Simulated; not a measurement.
# Be_Ca (−1) in a 54-atom cell of CaO (Fm-3m), part 2 of 2

How does the lattice of CaO (Fm-3m) respond to Be_Ca at charge −1, and which states lie at the filling edge? The model is a cell of 54 host atoms with 1 Ca taken out and 1 Be put in.

Plane-wave PAW DFT, r2SCAN; relaxation and single points of a defect supercell at fixed charge in a uniform background.

So far: Starting point; Relaxing the atoms, r2SCAN.

### Step 2. Relaxing the atoms, r2SCAN (continued)

Level of this step: plane-wave PAW DFT, r2SCAN; relaxation of all atoms of a defect supercell at fixed charge in a uniform background; PAW set soft_1.

The steps of the relaxation:

| step | energy less that of the first step (eV) | largest force component (eV/Å) |
| --- | --- | --- |
| 1 | 0.0000 | 0.9413 |
| 2 | -0.1523 | 1.1921 |
| 3 | -1.1118 | 0.8119 |
| 4 | -1.7398 | 1.0817 |
| 5 | -2.1755 | 0.4680 |
| 6 | -2.2755 | 0.5979 |
| 7 | -2.4056 | 0.6928 |
| 8 | -2.6985 | 1.0608 |
| 9 | -2.7750 | 1.3417 |
| 10 | -2.7673 | 1.1089 |
| 11 | -2.8990 | 0.5297 |
| 12 | -2.9285 | 0.0587 |
| 13 | -2.9303 | 0.0210 |
| 14 | -2.9305 | 0.0393 |
| 15 | -2.9296 | 0.0414 |
| 16 | -2.9308 | 0.0050 |

Relaxation steps 10, 15 were tried and not accepted.

The atoms that moved most (Å, from the sites as typed, ahead of the random displacement, the mean shift of all atoms taken out):

| atom | dx | dy | dz | length |
| --- | --- | --- | --- | --- |
| Be51 | -0.571 | 0.577 | 0.577 | 0.995 |
| O44 | 0.342 | 0.102 | 0.102 | 0.371 |
| O50 | -0.098 | 0.098 | -0.338 | 0.366 |
| O46 | -0.098 | -0.338 | 0.098 | 0.365 |
| O28 | 0.014 | -0.019 | -0.189 | 0.190 |
| O32 | 0.013 | -0.189 | -0.017 | 0.190 |
| O34 | 0.185 | -0.013 | -0.014 | 0.186 |
| O6 | 0.056 | -0.057 | -0.057 | 0.098 |

The largest force component ends at 0.0050 eV/Å, within the tolerance of 0.02 eV/Å. The energy fell by 2.93 eV, counted from the randomly displaced start.

Neighbours of Be51 at the end:

| atom | distance (Å) |
| --- | --- |
| O50 | 1.628 |
| O46 | 1.628 |
| O44 | 1.630 |
| Ca9 | 2.724 |
| Ca13 | 2.724 |
| Ca15 | 2.726 |
| O8 | 3.205 |
| O34 | 3.262 |
| O32 | 3.271 |
| O28 | 3.271 |

### Step 3. Single point

The relaxed structure is kept and the sampling changed to a 2×2×2 shifted mesh. This run also reports how far each state near the gap is spread, and the spin density at the nuclei.

The sampling is now a 2×2×2 shifted mesh.

The input, qm1_M1.point/input.yaml:

```yaml
crystal:
  checkpoint: "../qm1_M1.relax.run"
  host: checkpoint
total_charge: -1
basis:
  ecutwfc: 500
  xc_grid: 2
hamiltonian:
  xc: r2scan
  pseudopotentials: { kind: paw, paw: { folder: soft_1 } }
kpoints:
  mp_grid: { grid: [2, 2, 2], shift: [0.5, 0.5, 0.5] }
magnetization:
  spin_polarized: true
  initial_magnetization: 1
  spin_locking: { lock_magnetization: hard }
scf:
  occupations: { method: fermi_dirac, width: 0.01 }
  max_iter: 100
output:
  forces: true
  eigenvalues: true
  charged_corrections:
    epsilon: 3.85
    static_epsilon: 16.67
    defect_position: [0.666667, 0.666667, 0.333333]
  eigenstates: { localisation: true }
  populations: true
  efg: {}
  band_densities: [{ bands: [v1, v1] }, { bands: [c1, c1] }]
  write_density: true
  write_potential: true
  volumetric_format: npy
  elf: true
checkpoint:
  read: "../qm1_M1.relax.run"
  write: "../qm1_M1.point.run"
  compress: false
  write_wavefunctions: false
  write_every: 100000
```

Launch:

```bash
$ dft run input.yaml --threads 4 --pin off --max-ram 7536MiB --backend cpu --events-out ev --progress --plain --runs-dir out
```

Numbers of over 12 decimals in the logs are rounded to 6 here.

Output:

```text
[...]
crystal.checkpoint: the structure is that of <dir>, a `relax` run, at its step 16: its result, under r2scan at a charge of -1 e; 54 atoms read, 0 with a starting moment; crystal.structure_sha256 for this input is
[...]
Crystal: 54 atoms, lattice volume = 744.345 Å³
Basis set: ecut = 500 eV, 18883 PW (Γ), exchange–correlation on 150×150×150 points (8 copies of the dense FFT grid, shifted against one another)
Bands: 267, of which v1, the nominal top of the filled ones, is band 213 counted from 1 (212 counted from 0)
Symmetry: 1 space group operations
[...]
k-points: 4 of 8 (time reversal used)
[...]
Stability of the state it starts from, as read at its close in the collinear treatment: not read, because the mixer in use, unlike msr1, does not test its closes by its own steps (another_mixer); its run was given moments
Starting moments: Σ|m| = 1 μB on 54 of 54 sites; this step starts from the density that it was given
[...]
SCF iter  10: F=-62897.844804 eV  HF=-62897.844804 eV  |F-HF|=3.07e-9  |Δ(HF+E_count)|=   1.27e-8  Δρ=6.53e-7 (↑6.28e-7 ↓6.53e-7)  dr2=5.15e-9  dr2_τ=2.38e-10  dr2_m=6.69e-11  M=1.000 μB ∫|m|=1.113 μB  ethr=6.37e-12  ⟨swp⟩=6.4  Hψ=10256  notcnv=0
SCF 1 converged in 10 iterations: F = -62897.844804 eV  dr2 = 5.15e-9
[...]
this state was not tested for a lower state beside it, because the mixer in use, unlike msr1, does not test its closes by its own steps (another_mixer; see scf.mixing.algorithm and scf.lower_state_search)
SCF converged after 10 iterations
Magnetization: 1.0000 μB (213.0000 up, 212.0000 down)
Absolute magnetization: 1.1144 μB (∫|ρ↑−ρ↓|, with the PAW one-centre terms)
[...]
Per-site moments (μB) at R_I (Å): [(0.017879, 0.967880), (-0.000968716, 0.957244), (0.015325, 0.986814), [... 51 left out ...]
Free energy (F): -62897.844804 eV
[...]
Internal energy: -62897.842811 eV  (E = F + TS)
E sigma→0 (E₀):  -62897.843808 eV
Entropy (-TS):   -0.001993 eV (-0.037 meV/atom)
Fermi energy:    11.774613 (↑ 11.870061, ↓ 9.404513) eV
[...]
--- Forces (eV/Å), atoms counted from 1 ---
  atom   1  Ca    -0.01250813     0.00679554     0.00604651
  atom   2  O      0.02018691    -0.00751066     0.00686896
  [... 18 atoms left out ...]
  atom  21  Ca    -0.01203882    -0.05653690     0.02796617
  [... 6 atoms left out ...]
  atom  28  O      0.00523491     0.02816477     0.02766658
  [... 3 atoms left out ...]
  atom  32  O      0.01043696     0.02795375     0.02198134
  [... 1 atom left out ...]
  atom  34  O     -0.00633798    -0.01643663    -0.01098913
  atom  35  Ca    -0.01366299     0.02526733    -0.05394020
  [... 8 atoms left out ...]
  atom  44  O     -0.03470959    -0.02010236    -0.01879264
  atom  45  Ca     0.02359985    -0.00128644    -0.05223269
  atom  46  O      0.00058913    -0.00049854     0.01814663
  [... 3 atoms left out ...]
  atom  50  O      0.00154205     0.01927709     0.00089299
  atom  51  Be     0.02674327    -0.02505027    -0.02525068
  [... 3 atoms left out ...]
  max |Σ_I F_I| component: 2.23e-2 eV/Å
--- PAW observables at the nuclei: V_zz in 10²¹ V/m², potentials from the cell's mean, atoms counted from 1 ---
  [... 40 lines on atoms farther from the defect left out ...]
  atom  21  Ca V_zz =    +1.126910   η = 0.8083   by run symmetry: allowed
            electrostatic potential = -2216.505167 V   contact ρ = 41613.885164 e/Å³   contact ρ_s (e/Å³): all electrons -0.024834, valence -0.005824
  [... 12 lines on atoms farther from the defect left out ...]
  atom  28  O  V_zz =    -0.582535   η = 0.1721   by run symmetry: allowed
[...]
atom  32  O  V_zz =    -0.585020   η = 0.1741   by run symmetry: allowed
[...]
atom  34  O  V_zz =    -0.513280   η = 0.1037   by run symmetry: allowed
[...]
atom  35  Ca V_zz =    +1.123690   η = 0.8085   by run symmetry: allowed
[...]
atom  44  O  V_zz =    +3.259436   η = 0.5990   by run symmetry: allowed
[...]
atom  45  Ca V_zz =    +1.638494   η = 0.0712   by run symmetry: allowed
[...]
atom  46  O  V_zz =    +3.181250   η = 0.6270   by run symmetry: allowed
[...]
atom  50  O  V_zz =    +3.179629   η = 0.6280   by run symmetry: allowed
[...]
atom  51  Be V_zz =    +1.116285   η = 0.0158   by run symmetry: allowed
[...]
--- Charged-cell corrections in eV (Makov–Payne, q = -1.000 e, ε = 3.850 of the electrons, 16.670 with the ions) ---
[...]
E_corr1          = +0.595995  (monopole, q²α_M/2εL)
  F Makov-Payne    = n/a  (the rows are of the electrons' constant alone; dft place-levels tells what screens the charge)
[...]
--- Band table (eV; the first three rows and the last of 8) ---
[...]
[... further k-points left out ...]
--- Löwdin populations: 54 sites ---
  site symbol       q [e]    m [muB]
     0     Ca      8.3328     0.0014
     1      O      7.3683    -0.0018
  [... 18 atoms left out ...]
    20     Ca      8.3337     0.0008
  [... 6 atoms left out ...]
    27      O      7.3737    -0.0003
  [... 3 atoms left out ...]
    31      O      7.3737    -0.0003
  [... 1 atom left out ...]
    33      O      7.3748    -0.0002
    34     Ca      8.3336     0.0008
  [... 8 atoms left out ...]
    43      O      7.3677    -0.0010
    44     Ca      8.3353     0.0013
    45      O      7.3669    -0.0011
  [... 3 atoms left out ...]
    49      O      7.3669    -0.0011
    50     Be      0.4457     0.0003
  [... 3 atoms left out ...]
  spilling = 0.020862 (of n_electrons = 425.000000)
--- Band densities, each state counted as filled ---
  window                                       electrons  max residual (eV)  cut levels
  bands: [v1, v1]                    1.000000 + 1.000000             3.0e-4           0
  bands: [c1, c1]                    1.000000 + 1.000000             2.9e-4           0
```

Run time: 1.8 min. Hardware: 4 threads of Intel Xeon Platinum 8559C (Emerald Rapids), shared host; peak memory 5.4 GiB.

Under r2SCAN at a 2×2×2 shifted mesh the largest force component on this structure is 0.09 eV/Å.

States next to the filling edge at the first k-point, on the run's own zero (eigenstates.tsv). The participation number counts the atoms that a state is spread over, of 54; bands count from 0.

| spin | band | energy (eV) | occupation | participation | largest share on | share |
| --- | --- | --- | --- | --- | --- | --- |
| down | 206 | 6.837 | 1.00 | 15.0 | O28 | 0.14 |
| down | 207 | 6.848 | 1.00 | 21.9 | O34 | 0.11 |
| down | 208 | 6.931 | 1.00 | 16.0 | O32 | 0.14 |
| down | 209 | 6.974 | 1.00 | 15.5 | O34 | 0.15 |
| down | 210 | 7.093 | 1.00 | 12.5 | O34 | 0.23 |
| down | 211 | 7.119 | 1.00 | 9.0 | O28 | 0.22 |
| down | 212 | 11.908 | 0.00 | 44.6 | Ca7 | 0.03 |
| down | 213 | 11.939 | 0.00 | 43.7 | Ca1 | 0.03 |
| down | 214 | 11.952 | 0.00 | 43.6 | Ca7 | 0.04 |
| down | 215 | 12.335 | 0.00 | 39.8 | Ca7 | 0.05 |
| down | 216 | 12.409 | 0.00 | 40.5 | Ca11 | 0.06 |
| up | 207 | 6.847 | 1.00 | 22.0 | O34 | 0.11 |
| up | 208 | 6.931 | 1.00 | 15.9 | O32 | 0.14 |
| up | 209 | 6.973 | 1.00 | 15.3 | O34 | 0.16 |
| up | 210 | 7.093 | 1.00 | 12.8 | O34 | 0.22 |
| up | 211 | 7.120 | 1.00 | 9.2 | O28 | 0.22 |
| up | 212 | 11.850 | 0.88 | 44.5 | Ca7 | 0.04 |
| up | 213 | 11.892 | 0.10 | 43.6 | Ca1 | 0.03 |
| up | 214 | 11.908 | 0.02 | 43.6 | Ca7 | 0.04 |
| up | 215 | 12.279 | 0.00 | 39.7 | Ca7 | 0.05 |
| up | 216 | 12.362 | 0.00 | 40.4 | Ca11 | 0.06 |
| up | 217 | 12.369 | 0.00 | 39.9 | Ca7 | 0.06 |

Löwdin populations of the atoms near the centre, and their excess over far atoms of the same element, which can also hold differences between inequivalent host sites (the log counts sites from 0):

| atom | distance from the centre (Å) | electrons | excess |
| --- | --- | --- | --- |
| Be51 | 0.99 | 0.446 | - |
| O44 | 2.06 | 7.368 | 0.000 |
| O46 | 2.06 | 7.367 | -0.001 |
| O50 | 2.06 | 7.367 | -0.001 |
| O34 | 2.59 | 7.375 | 0.007 |
| O28 | 2.59 | 7.374 | 0.006 |
| O32 | 2.59 | 7.374 | 0.006 |
| Ca35 | 3.31 | 8.334 | -0.002 |

The atoms' spheres hold 0.34 of the 1 μB, none over 0.02 μB.

Contact couplings A = (2/3) μ0 ge μB gN μN ρs / (2S h), for each element's most abundant magnetic isotope:

| atom | isotope | distance from the centre (Å) | contact spin density (e/Å³) | A (MHz) |
| --- | --- | --- | --- | --- |
| Ca7 | 43Ca | 4.78 | -0.0387 | 1.7 |
| Ca41 | 43Ca | 5.87 | -0.0383 | 1.7 |
| Ca43 | 43Ca | 5.87 | -0.0364 | 1.6 |
| Ca31 | 43Ca | 5.86 | -0.0361 | 1.6 |
| Ca3 | 43Ca | 5.87 | -0.0361 | 1.6 |
| Ca11 | 43Ca | 4.79 | -0.0361 | 1.6 |
| Ca17 | 43Ca | 5.86 | -0.0361 | 1.6 |
| Ca27 | 43Ca | 5.86 | -0.0361 | 1.6 |
| Ca1 | 43Ca | 4.79 | -0.0361 | 1.6 |
| Ca5 | 43Ca | 5.86 | -0.0357 | 1.6 |

Valence density in the ac plane at fractional y = 0.667, through the centre, with atoms of Ca and Be within 0.45 Å of it. It is the smooth field of the valence electrons, not physical close to the nuclei.

Values in e/Å³, 13 rows by 16 columns, each cell a mean:
```
4.4 2.0 0.2 0.1 0.8 3.6 2.7 0.3 0.1 0.3 2.3 3.0 0.6 0.1 0.1 1.6
0.4 0.4 0.1 0.1 0.1 0.2 0.3 0.1 0.1 0.1 0.1 0.2 0.1 0.1 0.1 0.1
0.1 0.1 0.1 0.1 0.2 0.1 0.1 0.1 0.1 0.2 0.2 0.1 0.1 0.1 0.2 0.3
2.2 0.3 0.1 0.2 1.9 2.8 0.6 0.1 0.2 1.5 3.2 1.0 0.1 0.1 0.7 3.3
5.1 1.4 0.1 0.1 1.5 5.4 3.2 0.3 0.1 1.0 4.8 3.9 0.5 0.1 0.3 3.1
0.9 0.6 0.1 0.1 0.1 0.9 1.2 0.3 0.1 0.1 0.6 1.2 0.3 0.1 0.1 0.2
0.1 0.1 0.1 0.1 0.1 0.1 0.1 0.1 0.0 0.0 0.1 0.1 0.1 0.1 0.1 0.1
1.2 0.2 0.1 0.2 1.4 1.7 0.3 0.1 0.0 0.0 0.0 0.1 0.2 0.1 0.4 1.7
5.5 1.5 0.1 0.1 2.1 5.7 2.7 0.2 0.0 0.0 0.0 0.1 0.2 0.2 0.3 3.4
2.2 1.4 0.2 0.1 0.2 1.6 1.8 0.3 0.1 0.0 0.0 0.1 0.2 0.3 0.2 0.5
0.1 0.1 0.1 0.1 0.1 0.1 0.1 0.1 0.1 0.1 0.1 0.1 0.2 0.2 0.2 0.1
0.2 0.1 0.1 0.2 0.7 0.5 0.1 0.1 0.1 0.7 0.9 0.2 0.1 0.1 0.2 0.6
3.9 0.7 0.1 0.2 2.8 4.9 1.5 0.1 0.1 1.7 5.3 2.8 0.2 0.1 0.5 3.6
```
Columns run along a (10.2 Å), rows up along c (10.2 Å). Atoms in or near the plane, at fractional coordinates: Ca at (0.01, 0.99), Ca at (0.01, 0.33), Ca at (0.00, 0.67), Ca at (0.33, 0.00), Ca at (0.34, 0.33), Ca at (0.34, 0.66), Ca at (0.66, 0.01), Be at (0.79, 0.29), Ca at (0.66, 0.66).

ELF in the ac plane at fractional y = 0.667, through the centre, with atoms of Ca and Be within 0.45 Å of it. It is the smooth field of the valence electrons, not physical close to the nuclei.

Values, 13 rows by 16 columns, each cell a mean:
```
0.82 0.75 0.11 0.07 0.40 0.80 0.81 0.24 0.07 0.20 0.70 0.82 0.42 0.07 0.11 0.60
0.25 0.29 0.06 0.14 0.09 0.14 0.26 0.08 0.11 0.14 0.07 0.18 0.09 0.07 0.17 0.07
0.07 0.12 0.10 0.05 0.14 0.08 0.10 0.14 0.04 0.14 0.12 0.07 0.17 0.06 0.12 0.20
0.67 0.19 0.08 0.17 0.76 0.75 0.34 0.09 0.09 0.70 0.79 0.46 0.10 0.06 0.48 0.82
0.82 0.63 0.06 0.07 0.61 0.80 0.81 0.22 0.04 0.47 0.81 0.83 0.34 0.04 0.21 0.76
0.47 0.40 0.06 0.15 0.11 0.43 0.60 0.22 0.06 0.08 0.33 0.56 0.27 0.09 0.16 0.17
0.04 0.10 0.06 0.06 0.08 0.04 0.06 0.05 0.03 0.05 0.04 0.11 0.13 0.05 0.08 0.07
0.49 0.14 0.11 0.16 0.67 0.61 0.21 0.09 0.05 0.02 0.06 0.23 0.33 0.13 0.29 0.69
0.80 0.62 0.06 0.10 0.72 0.80 0.77 0.16 0.03 0.02 0.04 0.05 0.10 0.12 0.21 0.80
0.70 0.67 0.12 0.11 0.18 0.61 0.73 0.25 0.06 0.05 0.05 0.10 0.06 0.37 0.32 0.29
0.06 0.09 0.04 0.09 0.08 0.04 0.09 0.05 0.05 0.05 0.04 0.22 0.24 0.20 0.34 0.14
0.18 0.12 0.12 0.11 0.43 0.31 0.11 0.17 0.07 0.45 0.48 0.17 0.26 0.14 0.13 0.34
0.80 0.37 0.05 0.18 0.81 0.81 0.58 0.08 0.07 0.69 0.81 0.75 0.18 0.05 0.34 0.83
```
Columns run along a (10.2 Å), rows up along c (10.2 Å). Atoms in or near the plane, at fractional coordinates: Ca at (0.01, 0.99), Ca at (0.01, 0.33), Ca at (0.00, 0.67), Ca at (0.33, 0.00), Ca at (0.34, 0.33), Ca at (0.34, 0.66), Ca at (0.66, 0.01), Be at (0.79, 0.29), Ca at (0.66, 0.66).

Electrostatic potential energy in the ac plane at fractional y = 0.667, through the centre, with atoms of Ca and Be within 0.45 Å of it. With pseudopotentials it is smooth inside the atoms' cores, unlike the true potential.

Values in eV, 13 rows by 16 columns, each cell a mean:
```
-46 -21   6   9  -4 -38 -30   3  10   4 -24 -33  -2   9   8 -16
  2   1   8  11  10   6   3   7  11  11   9   5   7  10  11   9
  8  10  10   8   6   8  10  11   9   6   7  10  11  10   6   4
-23   5  10   5 -20 -29  -2  10   7 -16 -34  -8   9   9  -5 -36
-52 -14   8   8 -15 -53 -35   3   9  -7 -48 -42   0  10   4 -32
 -7  -2   8  11   8  -6 -11   4  11  10  -1 -10   2  10  11   5
  9  10  10   9   8   9   9  11  12  13  12  11  10  10   9   8
-10   7  10   5 -14 -17   4  12  13  13  11  10  11  10   1 -18
-54 -15   8   7 -22 -56 -29   6  12  13   9  -3  -6   7   3 -37
-23 -14   6  10   5 -16 -20   3  11  13  11   1 -18  -5   8   0
  8   7   9  10  10   9   8   9  10  10  11  12   8   6   9  10
  5  10  11   6  -3   0   9  11   7  -4  -7   6  11  10   5  -1
-40  -3   9   4 -31 -49 -14   8   8 -18 -54 -30   5  10   0 -39
```
Columns run along a (10.2 Å; values clipped at the 3rd and 97th percentile), rows up along c (10.2 Å). Atoms in or near the plane, at fractional coordinates: Ca at (0.01, 0.99), Ca at (0.01, 0.33), Ca at (0.00, 0.67), Ca at (0.33, 0.00), Ca at (0.34, 0.33), Ca at (0.34, 0.66), Ca at (0.66, 0.01), Be at (0.79, 0.29), Ca at (0.66, 0.66).

From the caveats of place-levels on the r2SCAN run of this state at a 2×2×2 shifted mesh, each cut to its opening words:

- charge −1 (1 μB): it parts from the run at its places by a charge that spreads by about 3.2 Å along one vector (1.4 Å or more is wide), by its potential at epsilon 3.85, taken [...]
- charge −1 (1 μB): a band-filling correction moves a carrier to the host's band edge, which changes its energy by -0.430 eV
- charge −1 (1 μB): its alignment with the host at atomic sites is doubtful: the cell is too small to show whether the defect's potential has decayed: take a larger one
- charge −1 (1 μB): the far atoms show a dipole or second moment of the defect's charge, for which the correction takes or leaves out 0.154 eV: further moments aren't read, and [...]
- charge −1 (1 μB): its moments are held at its close (magnetization.spin_locking), by a field of 0.086 eV a Bohr magneton, and its energy and levels are of the state that this [...]
- charge −1 (1 μB): flagged: stability check not made

### Step 4. Outcome

```yaml
charge: −1
total_moment: 1.00 μB, locked in the input
energy_gained_in_the_first_finished_relaxation_of_this_state_as_set_up: 2.93 eV, from the randomly displaced start
largest_displacement_from_the_ideal_sites: 1.00 Å
neighbours_of_be51: O 1.63, O 1.63, O 1.63, Ca 2.72, Ca 2.72, Ca 2.73 Å
move_of_be51_off_its_site: 1.00 Å
states_at_the_filling_edge: filled in part
```

**Reading.** At charge −1 the cell relaxes by 2.93 eV from its start (a figure that depends in part on that start) in its first finished relaxation; after the last one (r2SCAN) atoms stand up to 1.00 Å from the ideal sites. place-levels (r2SCAN) holds charge −1 at 1 μB, and puts (0/−1) at 4.23 eV (with band filling) above the valence top, with a gap of 4.20 eV. The energy fell by 2.931 eV from the randomly displaced start; against the sites as typed, Be51 ends farthest off, by 1.00 Å, once the mean shift is taken out. Be51 ends 0.99 Å from where it was put, so the defect's name tells the start alone. Against a neutral run at the same places, place-levels reads the difference in charge as wide (3.20 Å where it is widest against the cell, wide from 1.44 Å); the carrier so read can be that of either run. Under r2SCAN at a 2×2×2 shifted mesh, some levels at the filling edge are filled in part, under a smearing of 0.01 eV. Under r2SCAN at a 2×2×2 shifted mesh, the place-levels run that reads this state adds a band-filling term of -0.43 eV, which it does where it finds carriers beyond a band edge of the host. Under r2SCAN the spin or a carrier reads as spread out; as far as it is, those hyperfine couplings shrink as the cell grows and aren't those of a centre alone. Limits: r2SCAN makes the gap too small and tends to spread out bound carriers.

[Logs are printed without paths, hosts, clocks, repeated set-up lines and the standing remarks that a program may print on its own settings, such as how far it seeks lower states.]

[Hosts, paths, dates, database ids (printed as entryN), source tags and the programs' standing remarks are cut or masked in the printed files.]

[A defect's name tells the site on which it was built; relaxed atoms can leave that site.]

[For some hosts the program warned that the k-mesh of the response run may be too coarse for force constants and the static dielectric constant; such warnings are not shown here.]
